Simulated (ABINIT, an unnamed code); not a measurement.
# Dysprosium: heat capacity C_V against temperature, fitted and tested on a withheld row

System: Dysprosium, 2 Dy in the cell, space group P6_3/mmc. Cell as run: a = 3.531, b = 3.531, c = 5.546 Å, angles 90.0, 90.0, 120.0°, 2 atoms.

Method: DFT PBEsol, scalar-relativistic, plane waves, PseudoDojo norm-conserving, 4f in core pseudopotentials (the lanthanide files made for PBE) (ABINIT 10.8.3). Settings shared by all rows: cutoff 19 Ha, 9×9×6 k-mesh, nonlocal form Legendre, Gaussian occupations, smearing width 0.01 Ha, 3×3×2 q-mesh, DOS mesh 15×15×8. The files freeze the 4f shell of Dy into the core, so its moment is left out. The base run prints -1.7 GPa, mostly the error of a finite basis; the relaxation, with a smoothed and higher cutoff, had brought the cell to rest. An error of this size shows a cutoff that is short for these files. λ is 1.0 by tetrahedra on the dense mesh and 0.83 by the unnamed code's sums without a broadening; neither is converged in the meshes. These are harmonic frequencies at zero temperature: anharmonic shifts and linewidths and thermal expansion are left out. Spin-orbit coupling is left out, which can matter for the heavy elements here. The 4f electrons are frozen in the core as for a trivalent ion, in files made for PBE, so their moments and any magnetic order are left out. The cutoff lies under the value recommended for these files.

Harmonic thermodynamic functions per atom, summed over the density of states scaled to three modes an atom; melting is ignored.

Computed values, one withheld:

```csv
temperature (K),heat capacity C_V (J/mol-atom/K)
0,0.00
50,16.68
100,22.38
200,24.26
300,?
400,24.77
500,24.83
600,24.87
700,24.89
800,24.90
900,24.91
1000,24.92
```

Fit the rows given and predict the heat capacity C_V at temperature = 300 K.

**Law.** At high temperature the harmonic heat capacity approaches 3R as C_V = 3R (1 − Θ²/20T² + b/T⁴), a parabola in 1/T², with Θ the second-moment Debye temperature. Only rows above 0.85 × 3R are used. In symbols, C_V = c0 + c1 w + c2 w², w = 10⁴/T², with heat capacity C_V in J/mol-atom/K.

**Fit.** Least squares on 9 rows gives c0 = 24.9454, c1 = -2.8037 and c2 = 0.23833.

```csv
temperature (K),w,computed,fit,computed − fit
100,1,22.38,22.380,0.000
200,0.25,24.26,24.259,0.001
400,0.0625,24.77,24.771,-0.001
500,0.04,24.83,24.834,-0.004
600,0.027778,24.87,24.868,0.002
700,0.020408,24.89,24.888,0.002
800,0.015625,24.90,24.902,-0.002
900,0.012346,24.91,24.911,-0.001
1000,0.01,24.92,24.917,0.003
```

The intercept, 24.95, stands against 3R = 24.94 J/(mol K). From the linear term, Θ = √(−20 × 10⁴ c1 / c0) = 150 K.

**Prediction.** At temperature = 300 K, w = 0.11111, so the law predicts 24.637 J/mol-atom/K. The computed value is 24.64 J/mol-atom/K, within one unit of its last digit of the prediction. The row lies between fitted rows, so this is an interpolation. The miss is of the size of the rounding of the printed values.

Measured cost of this study's runs, whether or not they are used above (ABINIT, PBEsol, Dy, 2 atoms, k-mesh 9×9×6, cutoff 19 Ha), on shared hosts:

| run | q-mesh | hardware | wall time |
| --- | --- | --- | --- |
| single point | – | 4 MPI ranks of Arm Neoverse V1 | 16 s |
| phonons by linear response | 3×3×2 | 4 MPI ranks of Arm Neoverse V1 | 25 min |
| phonon density of states | 3×3×2 | 1 thread of Arm Neoverse V1 | 0.56 s |

Each time is that of one step. Some steps read the files of earlier runs, which need not all be listed here.

[Host names and launcher messages were left out of these logs when they were recorded.]

[Logs are printed without paths, hosts, clocks, repeated set-up lines and the standing remarks that a program may print on its own settings, such as how far it seeks lower states.]

[Hosts, paths, dates, database ids (printed as entryN), source tags and the programs' standing remarks are cut or masked in the printed files.]
